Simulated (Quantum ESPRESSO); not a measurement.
# PtTe2: valence-band photoemission, part 13 of 16

Aim: the valence spectrum of PtTe2 from He I to hard X-rays, and which orbitals make each feature.

From the literature, measured:
- Band energy, type-II Dirac point, binding energy below Fermi level: 0.8 eV (ARPES (earlier work); rounded literature ARPES value quoted in the introduction). Quoted in “Topological Type-II Dirac Fermions Approaching the Fermi Level in a Transition Metal Dichalcogenide NiTe2”, 2018, arxiv:1808.07610.
- Band energy, type-II Dirac point, depth below the Fermi level: 0.8 eV (observed value quoted from earlier work; Rounded literature value quoted in passing; depth is relative to the Fermi level, so it depends on the doping of the cited sample.). Quoted in “Defect-induced helicity dependent terahertz emission in Dirac semimetal PtTe2 thin films”, 2024, pmc:10960839.
- Band energy, new 3D Dirac-like dispersion, seen near kz of D, relative to Fermi level: -1.4 eV (ARPES; flux-grown single crystal; Dirac-like feature marked by arrow in ARPES map; energy belongs to a kz near the bulk Dirac point D). “New three-dimensional dispersion in the type-II Dirac semimetals PtTe2 and PdTe2 revealed through Angle Resolved Photoemission Spectroscopy”, 2024, arxiv:2312.15371.

Quantum ESPRESSO 7.5; DFT, PBE, plane waves, ultrasoft GBRV pseudopotentials, scalar-relativistic (the session's first sound run).

So far. Step 10 (With LDA: self-consistent run): The run ends at a pressure of 3.18 GPa, with forces up to 0.85 eV/Å. Step 13 (With LDA: bands): Of the bands kept, 3 cross the Fermi level on this path.

The database entry behind the starting cell differs from later determinations by our own check (about 0.4 % short, ideal inner coordinate), so it need not match the best structure at ambient conditions.

## 14. Other settings: self-consistent run: mixing_beta = 0.2 and mixing_mode = "local-TF"

This step: DFT, PBE, plane waves, ultrasoft GBRV pseudopotentials, scalar-relativistic; changed: mixing_beta = 0.2, mixing_mode = "local-TF" (Quantum ESPRESSO 7.5).

Some settings are changed to see whether the read-outs move.

Contents of scf.in:

```
&control
  calculation = 'scf'
  prefix = 'pes'
  outdir = './tmp'
  pseudo_dir = './pp'
  tprnfor = .true.
  tstress = .true.
/
&system
  ibrav = 0
  nat = 3
  ntyp = 2
  ecutwfc = 40.0
  ecutrho = 200.0
  occupations = 'smearing'
  nbnd = 24
  smearing = 'fd'
  degauss = 0.00147
/
&electrons
  conv_thr = 1.8e-08
  mixing_beta = 0.2
  electron_maxstep = 120
  mixing_mode = 'local-TF'
  mixing_ndim = 4
/
ATOMIC_SPECIES
Pt 195.0840 pt_pbe_v1.4.uspp.F.UPF
Te 127.6000 te_pbe_v1.uspp.F.UPF
CELL_PARAMETERS angstrom
 4.010000000 0.000000000 0.000000000
 -2.005000000 3.472761869 0.000000000
 0.000000000 0.000000000 5.201000000
ATOMIC_POSITIONS crystal
Pt 0.000000000 0.000000000 0.000000000
Te 0.666666667 0.333333333 0.750000000
Te 0.333333333 0.666666667 0.250000000
K_POINTS automatic
6 6 6 0 0 0
```

On the command line:

```console
> OMP_NUM_THREADS=1 mpirun -n 4 pw.x -nk 4 -in scf.in > scf.out
```

The program printed:

```text
[banner, memory and clock lines left out]
Program PWSCF v.7.5 starts

          URL

     Message from routine setup:
     using ibrav=0 with symmetry is DISCOURAGED, use correct ibrav instead

     G-vector sticks info

     bravais-lattice index     =            0
     lattice parameter (alat)  =       7.5778  a.u.
     unit-cell volume          =     488.7681 (a.u.)^3
     number of atoms/cell      =            3
     number of atomic types    =            2
     number of electrons       =        28.00
     number of Kohn-Sham states=           24
     kinetic-energy cutoff     =      40.0000  Ry
     charge density cutoff     =     200.0000  Ry
     scf convergence threshold =      1.8E-08
     mixing beta               =       0.2000
     number of iterations used =            4  local-TF  mixing
     Exchange-correlation= SLA  PW   PBE  PBE
                           (   1   4   3   4   0   0   0)

     celldm(1)=   7.577802  celldm(2)=   0.000000  celldm(3)=   0.000000
     celldm(4)=   0.000000  celldm(5)=   0.000000  celldm(6)=   0.000000

     crystal axes: (cart. coord. in units of alat)
               a(1) = (   1.000000   0.000000   0.000000 )
               a(2) = (  -0.500000   0.866025   0.000000 )
               a(3) = (   0.000000   0.000000   1.297007 )

     reciprocal axes: (cart. coord. in units 2 pi/alat)
               b(1) = (  1.000000  0.577350 -0.000000 )
               b(2) = (  0.000000  1.154701  0.000000 )
               b(3) = (  0.000000 -0.000000  0.771006 )

     PseudoPot. # 1 for Pt read from file:
     ./pp/pt_pbe_v1.4.uspp.F.UPF
     Pseudo is Ultrasoft + core correction, Zval = 16.0
     Generated by new atomic code, or converted to UPF format
     Using radial grid of  985 points,  6 beta functions with:
                l(1) =   0
                l(2) =   0
                l(3) =   1
                l(4) =   1
                l(5) =   2
                l(6) =   2
     Q(r) pseudized with  8 coefficients,  rinner =    1.300   1.300   1.300
                                                       1.300   1.300

     PseudoPot. # 2 for Te read from file:
     ./pp/te_pbe_v1.uspp.F.UPF
     Pseudo is Ultrasoft + core correction, Zval =  6.0
     Generated by new atomic code, or converted to UPF format
     Using radial grid of  891 points,  5 beta functions with:
                l(1) =   0
                l(2) =   0
                l(3) =   1
                l(4) =   1
                l(5) =   2
     Q(r) pseudized with  6 coefficients,  rinner =    1.800   1.800   1.800
                                                       1.800   1.800

     atomic species   valence    mass     pseudopotential
     Pt               16.00   195.08400     Pt( 1.00)
     Te                6.00   127.60000     Te( 1.00)

     12 Sym. Ops., with inversion, found

   Cartesian axes

     site n.     atom                  positions (alat units)
         1        Pt     tau(   1) = (   0.0000000   0.0000000   0.0000000  )
         2        Te     tau(   2) = (   0.5000000   0.2886751   0.9727556  )
         3        Te     tau(   3) = (  -0.0000000   0.5773503   0.3242519  )

     number of k points=    34  Fermi-Dirac smearing, width (Ry)=  0.0015
                       cart. coord. in units 2pi/alat
        k(    1) = (   0.0000000   0.0000000   0.0000000), wk =   0.0092593
        k(    2) = (   0.0000000   0.0000000   0.1285009), wk =   0.0185185
        k(    3) = (   0.0000000   0.0000000   0.2570019), wk =   0.0185185
        k(    4) = (   0.0000000   0.0000000  -0.3855028), wk =   0.0092593
        k(    5) = (   0.0000000   0.1924501   0.0000000), wk =   0.0555556
        k(    6) = (   0.0000000   0.1924501   0.1285009), wk =   0.0555556
        k(    7) = (   0.0000000   0.1924501   0.2570019), wk =   0.0555556
        k(    8) = (   0.0000000   0.1924501  -0.3855028), wk =   0.0555556
        k(    9) = (   0.0000000   0.3849002   0.0000000), wk =   0.0555556
        k(   10) = (   0.0000000   0.3849002   0.1285009), wk =   0.0555556
        k(   11) = (   0.0000000   0.3849002   0.2570019), wk =   0.0555556
        k(   12) = (   0.0000000   0.3849002  -0.3855028), wk =   0.0555556
        k(   13) = (   0.0000000  -0.5773503   0.0000000), wk =   0.0277778
        k(   14) = (   0.0000000  -0.5773503   0.1285009), wk =   0.0555556
        k(   15) = (   0.0000000  -0.5773503   0.2570019), wk =   0.0555556
        k(   16) = (   0.0000000  -0.5773503  -0.3855028), wk =   0.0277778
[...]
k(   27) = (   0.3333333   0.5773503   0.2570019), wk =   0.0370370
        k(   28) = (   0.3333333   0.5773503  -0.3855028), wk =   0.0185185
        k(   29) = (   0.0000000   0.1924501  -0.1285009), wk =   0.0555556
        k(   30) = (   0.0000000   0.1924501  -0.2570019), wk =   0.0555556
        k(   31) = (   0.0000000   0.3849002  -0.1285009), wk =   0.0555556
        k(   32) = (   0.0000000   0.3849002  -0.2570019), wk =   0.0555556
        k(   33) = (  -0.1666667   0.4811252  -0.1285009), wk =   0.1111111
        k(   34) = (  -0.1666667   0.4811252  -0.2570019), wk =   0.1111111

     Dense  grid:    23349 G-vectors     FFT dimensions: (  36,  36,  45)

     Smooth grid:    16671 G-vectors     FFT dimensions: (  32,  32,  40)

     Initial potential from superposition of free atoms

     starting charge      27.4996, renormalised to      28.0000

     negative rho (up, down):  1.798E-01 0.000E+00
     Starting wfcs are   20 randomized atomic wfcs +    4 random wfcs

     per-process dynamical memory:    29.4 Mb

     Self-consistent Calculation

     iteration #  1     ecut=    40.00 Ry     beta= 0.20
     Davidson diagonalization with overlap
     ethr =  1.00E-02,  avg # of iterations =  6.0

     negative rho (up, down):  1.721E-01 0.000E+00

     total energy              =    -263.90349866 Ry
     estimated scf accuracy    <       1.87411295 Ry

     iteration #  2     ecut=    40.00 Ry     beta= 0.20
     Davidson diagonalization with overlap
     ethr =  6.69E-03,  avg # of iterations =  1.0

     negative rho (up, down):  1.571E-01 0.000E+00

     total energy              =    -263.61571076 Ry
     estimated scf accuracy    <       0.94566921 Ry

     iteration #  3     ecut=    40.00 Ry     beta= 0.20
     Davidson diagonalization with overlap
     ethr =  3.38E-03,  avg # of iterations =  1.5

     negative rho (up, down):  1.624E-01 0.000E+00

     total energy              =    -263.75679447 Ry
     estimated scf accuracy    <       0.00895688 Ry

     iteration #  4     ecut=    40.00 Ry     beta= 0.20
     Davidson diagonalization with overlap
     ethr =  3.20E-05,  avg # of iterations =  5.6

     negative rho (up, down):  1.722E-01 0.000E+00

     total energy              =    -263.75653885 Ry
     estimated scf accuracy    <       0.00485605 Ry

     iteration #  5     ecut=    40.00 Ry     beta= 0.20
     Davidson diagonalization with overlap
     ethr =  1.73E-05,  avg # of iterations =  1.6

     negative rho (up, down):  1.712E-01 0.000E+00

     total energy              =    -263.75689513 Ry
     estimated scf accuracy    <       0.00029016 Ry

     iteration #  6     ecut=    40.00 Ry     beta= 0.20
     Davidson diagonalization with overlap
     ethr =  1.04E-06,  avg # of iterations =  3.1

     negative rho (up, down):  1.701E-01 0.000E+00

     total energy              =    -263.75698024 Ry
     estimated scf accuracy    <       0.00005603 Ry

     iteration #  7     ecut=    40.00 Ry     beta= 0.20
     Davidson diagonalization with overlap
     ethr =  2.00E-07,  avg # of iterations =  1.4

     negative rho (up, down):  1.700E-01 0.000E+00

     total energy              =    -263.75698395 Ry
     estimated scf accuracy    <       0.00001348 Ry

     iteration #  8     ecut=    40.00 Ry     beta= 0.20
     Davidson diagonalization with overlap
     ethr =  4.81E-08,  avg # of iterations =  2.0

     negative rho (up, down):  1.701E-01 0.000E+00

     total energy              =    -263.75698820 Ry
     estimated scf accuracy    <       0.00000038 Ry

     iteration #  9     ecut=    40.00 Ry     beta= 0.20
     Davidson diagonalization with overlap
     ethr =  1.36E-09,  avg # of iterations =  4.0

     negative rho (up, down):  1.701E-01 0.000E+00

     total energy              =    -263.75698947 Ry
     estimated scf accuracy    <       0.00000026 Ry

     iteration # 10     ecut=    40.00 Ry     beta= 0.20
     Davidson diagonalization with overlap
     ethr =  9.31E-10,  avg # of iterations =  1.9

     negative rho (up, down):  1.701E-01 0.000E+00

     End of self-consistent calculation

          k = 0.0000 0.0000 0.0000 (  2125 PWs)   bands (ev):

   -42.2919 -42.2919 -42.1654  -2.9396   0.6182   4.4860   5.2725   5.2725
     7.3774   7.3774   8.6739  10.7902  10.7902  12.5475  12.5475  12.7353
    14.0569  15.8238  17.2606  17.2606  21.1574  21.5276  21.5290  21.5291

          k = 0.0000 0.0000 0.1285 (  2120 PWs)   bands (ev):

   -42.2919 -42.2919 -42.1654  -2.8204   0.2024   5.0140   5.2891   5.2891
     7.3666   7.3666   8.7098  10.6235  10.6235  12.0916  12.8240  12.8240
    14.2415  16.3114  17.0663  17.0663  20.4688  20.4688  20.8263  21.5552

          k = 0.0000 0.0000 0.2570 (  2084 PWs)   bands (ev):

   -42.2918 -42.2918 -42.1654  -2.5003  -0.5682   5.3230   5.3230   6.0349
     7.3469   7.3469   8.8454  10.3542  10.3542  10.8487  13.3833  13.3833
    14.8898  16.6131  16.6131  16.9889  19.5321  19.5321  19.5374  19.8519

          k = 0.0000 0.0000-0.3855 (  2060 PWs)   bands (ev):

   -42.2918 -42.2918 -42.1653  -2.2408  -1.0113   5.3402   5.3402   6.5942
     7.3379   7.3379   9.0677  10.0459  10.2376  10.2376  13.7066  13.7066
    15.4415  16.3191  16.3191  17.2296  18.7728  19.0520  19.2162  19.2162

          k = 0.0000 0.1925 0.0000 (  2095 PWs)   bands (ev):

   -42.2932 -42.2922 -42.1652  -2.6275   0.4316   4.8164   5.4490   5.5147
     7.0741   7.2526   8.2495   9.5099  10.0780  11.2365  12.9751  13.0425
    15.2681  16.4043  17.9350  18.0036  18.9554  19.6837  19.8171  22.2882

          k = 0.0000 0.1925 0.1285 (  2097 PWs)   bands (ev):

   -42.2932 -42.2922 -42.1652  -2.5159   0.1409   4.8281   5.4218   5.8763
[...]
k = 0.0000 0.1925 0.2570 (  2092 PWs)   bands (ev):

[...]
k = 0.0000 0.1925-0.3855 (  2082 PWs)   bands (ev):

[...]
k = 0.0000 0.3849 0.0000 (  2093 PWs)   bands (ev):

[...]
k = 0.0000 0.3849 0.1285 (  2079 PWs)   bands (ev):

[...]
k = 0.0000 0.3849 0.2570 (  2099 PWs)   bands (ev):

[...]
k = 0.0000 0.3849-0.3855 (  2102 PWs)   bands (ev):

[...]
k = 0.0000-0.5774 0.0000 (  2062 PWs)   bands (ev):

[...]
k = 0.0000-0.5774 0.1285 (  2070 PWs)   bands (ev):

[...]
k = 0.0000-0.5774 0.2570 (  2100 PWs)   bands (ev):

[...]
k = 0.0000-0.5774-0.3855 (  2100 PWs)   bands (ev):

[...]
k = 0.1667 0.2887 0.0000 (  2095 PWs)   bands (ev):

[...]
k = 0.1667 0.2887 0.1285 (  2091 PWs)   bands (ev):

[...]
k = 0.1667 0.2887 0.2570 (  2090 PWs)   bands (ev):

[...]
k = 0.1667 0.2887-0.3855 (  2094 PWs)   bands (ev):

[...]
k = 0.1667 0.4811 0.0000 (  2079 PWs)   bands (ev):

[...]
k = 0.1667 0.4811 0.1285 (  2078 PWs)   bands (ev):

[...]
k = 0.1667 0.4811 0.2570 (  2083 PWs)   bands (ev):

[...]
k = 0.1667 0.4811-0.3855 (  2088 PWs)   bands (ev):

[...]
k = 0.3333 0.5774 0.0000 (  2082 PWs)   bands (ev):

[...]
k = 0.3333 0.5774 0.1285 (  2067 PWs)   bands (ev):

[...]
k = 0.3333 0.5774 0.2570 (  2088 PWs)   bands (ev):

[...]
k = 0.3333 0.5774-0.3855 (  2082 PWs)   bands (ev):

[...]
k = 0.0000 0.1925-0.1285 (  2097 PWs)   bands (ev):

[...]
k = 0.0000 0.1925-0.2570 (  2092 PWs)   bands (ev):

[...]
k = 0.0000 0.3849-0.1285 (  2079 PWs)   bands (ev):

[...]
k = 0.0000 0.3849-0.2570 (  2099 PWs)   bands (ev):

[...]
7.0138   7.1300   8.0223   8.3764   9.1945   9.5578  12.7442  13.3060
    15.3068  16.2044  18.3452  19.1991  19.2536  21.3139  21.6440  22.1885

          k =-0.1667 0.4811-0.1285 (  2078 PWs)   bands (ev):

   -42.2962 -42.2937 -42.1645  -1.0377  -0.4200   4.7602   5.6880   5.9733
     6.5398   7.0797   7.7223   8.0920   8.7687   9.5726  12.0451  12.7807
    15.2771  16.7507  17.9528  19.0570  20.4263  20.8926  22.9202  23.6506

          k =-0.1667 0.4811-0.2570 (  2083 PWs)   bands (ev):

   -42.2963 -42.2937 -42.1646  -0.8238  -0.5719   4.5896   5.3142   6.1125
     6.5131   7.1391   7.7416   7.9555   8.8871   9.5222  12.0730  13.8235
    15.9281  16.7233  18.4532  18.6351  19.9124  20.4285  22.0443  23.4514

     the Fermi energy is    11.3585 ev

!    total energy              =    -263.75699215 Ry
     estimated scf accuracy    <       0.00000001 Ry
     smearing contrib. (-TS)   =      -0.00017876 Ry
     internal energy E=F+TS    =    -263.75681339 Ry

     The total energy is F=E-TS. E is the sum of the following terms:
     one-electron contribution =     -96.38021117 Ry
     hartree contribution      =      63.37303108 Ry
     xc contribution           =     -85.98431703 Ry
     ewald contribution        =    -144.76531627 Ry

     convergence has been achieved in  10 iterations

     negative rho (up, down):  1.701E-01 0.000E+00

     Forces acting on atoms (cartesian axes, Ry/au):

     atom    1 type  1   force =    -0.00000000    0.00000000    0.00000000
     atom    2 type  2   force =     0.00000000    0.00000000   -0.04722995
     atom    3 type  2   force =     0.00000000    0.00000000    0.04722995

     Total force =     0.066793     Total SCF correction =     0.000083

     Computing stress (Cartesian axis) and pressure

     negative rho (up, down):  1.701E-01 0.000E+00
          total   stress  (Ry/bohr**3)                   (kbar)     P=       97.07
   0.00070374  -0.00000000   0.00000000          103.52       -0.00        0.00
  -0.00000000   0.00070374   0.00000000           -0.00      103.52        0.00
   0.00000000   0.00000000   0.00057217            0.00        0.00       84.17

     XML data file, charge density, pseudopotentials, collected wavefunctions

                                        0.00s GPU  (     342 calls)
```

It took 8 s on 4 MPI ranks of Arm Neoverse V1, shared host.

This step gave:

```
free energy  : -3588.5967 eV
Fermi energy : 11.36 eV
pressure     : 9.707 GPa
```

Against step 2 (now other mixing), the free energy stays within 0.05 meV an atom. The two runs end at the same energy.

(Part 13 of 16 ends here.)

[Logs are printed without paths, hosts, clocks, repeated set-up lines and the standing remarks that a program may print on its own settings, such as how far it seeks lower states.]

[Hosts, paths, dates, database ids (printed as entryN), source tags and the programs' standing remarks are cut or masked in the printed files.]

[Maps of the electrostatic potential energy from the unnamed code leave out the sawtooth potential of an applied field or a dipole correction, so their vacuum need not be flat; work functions include it.]

[Peak lists hold at most the 14 tallest peaks of each spectrum; further lines can be left out.]
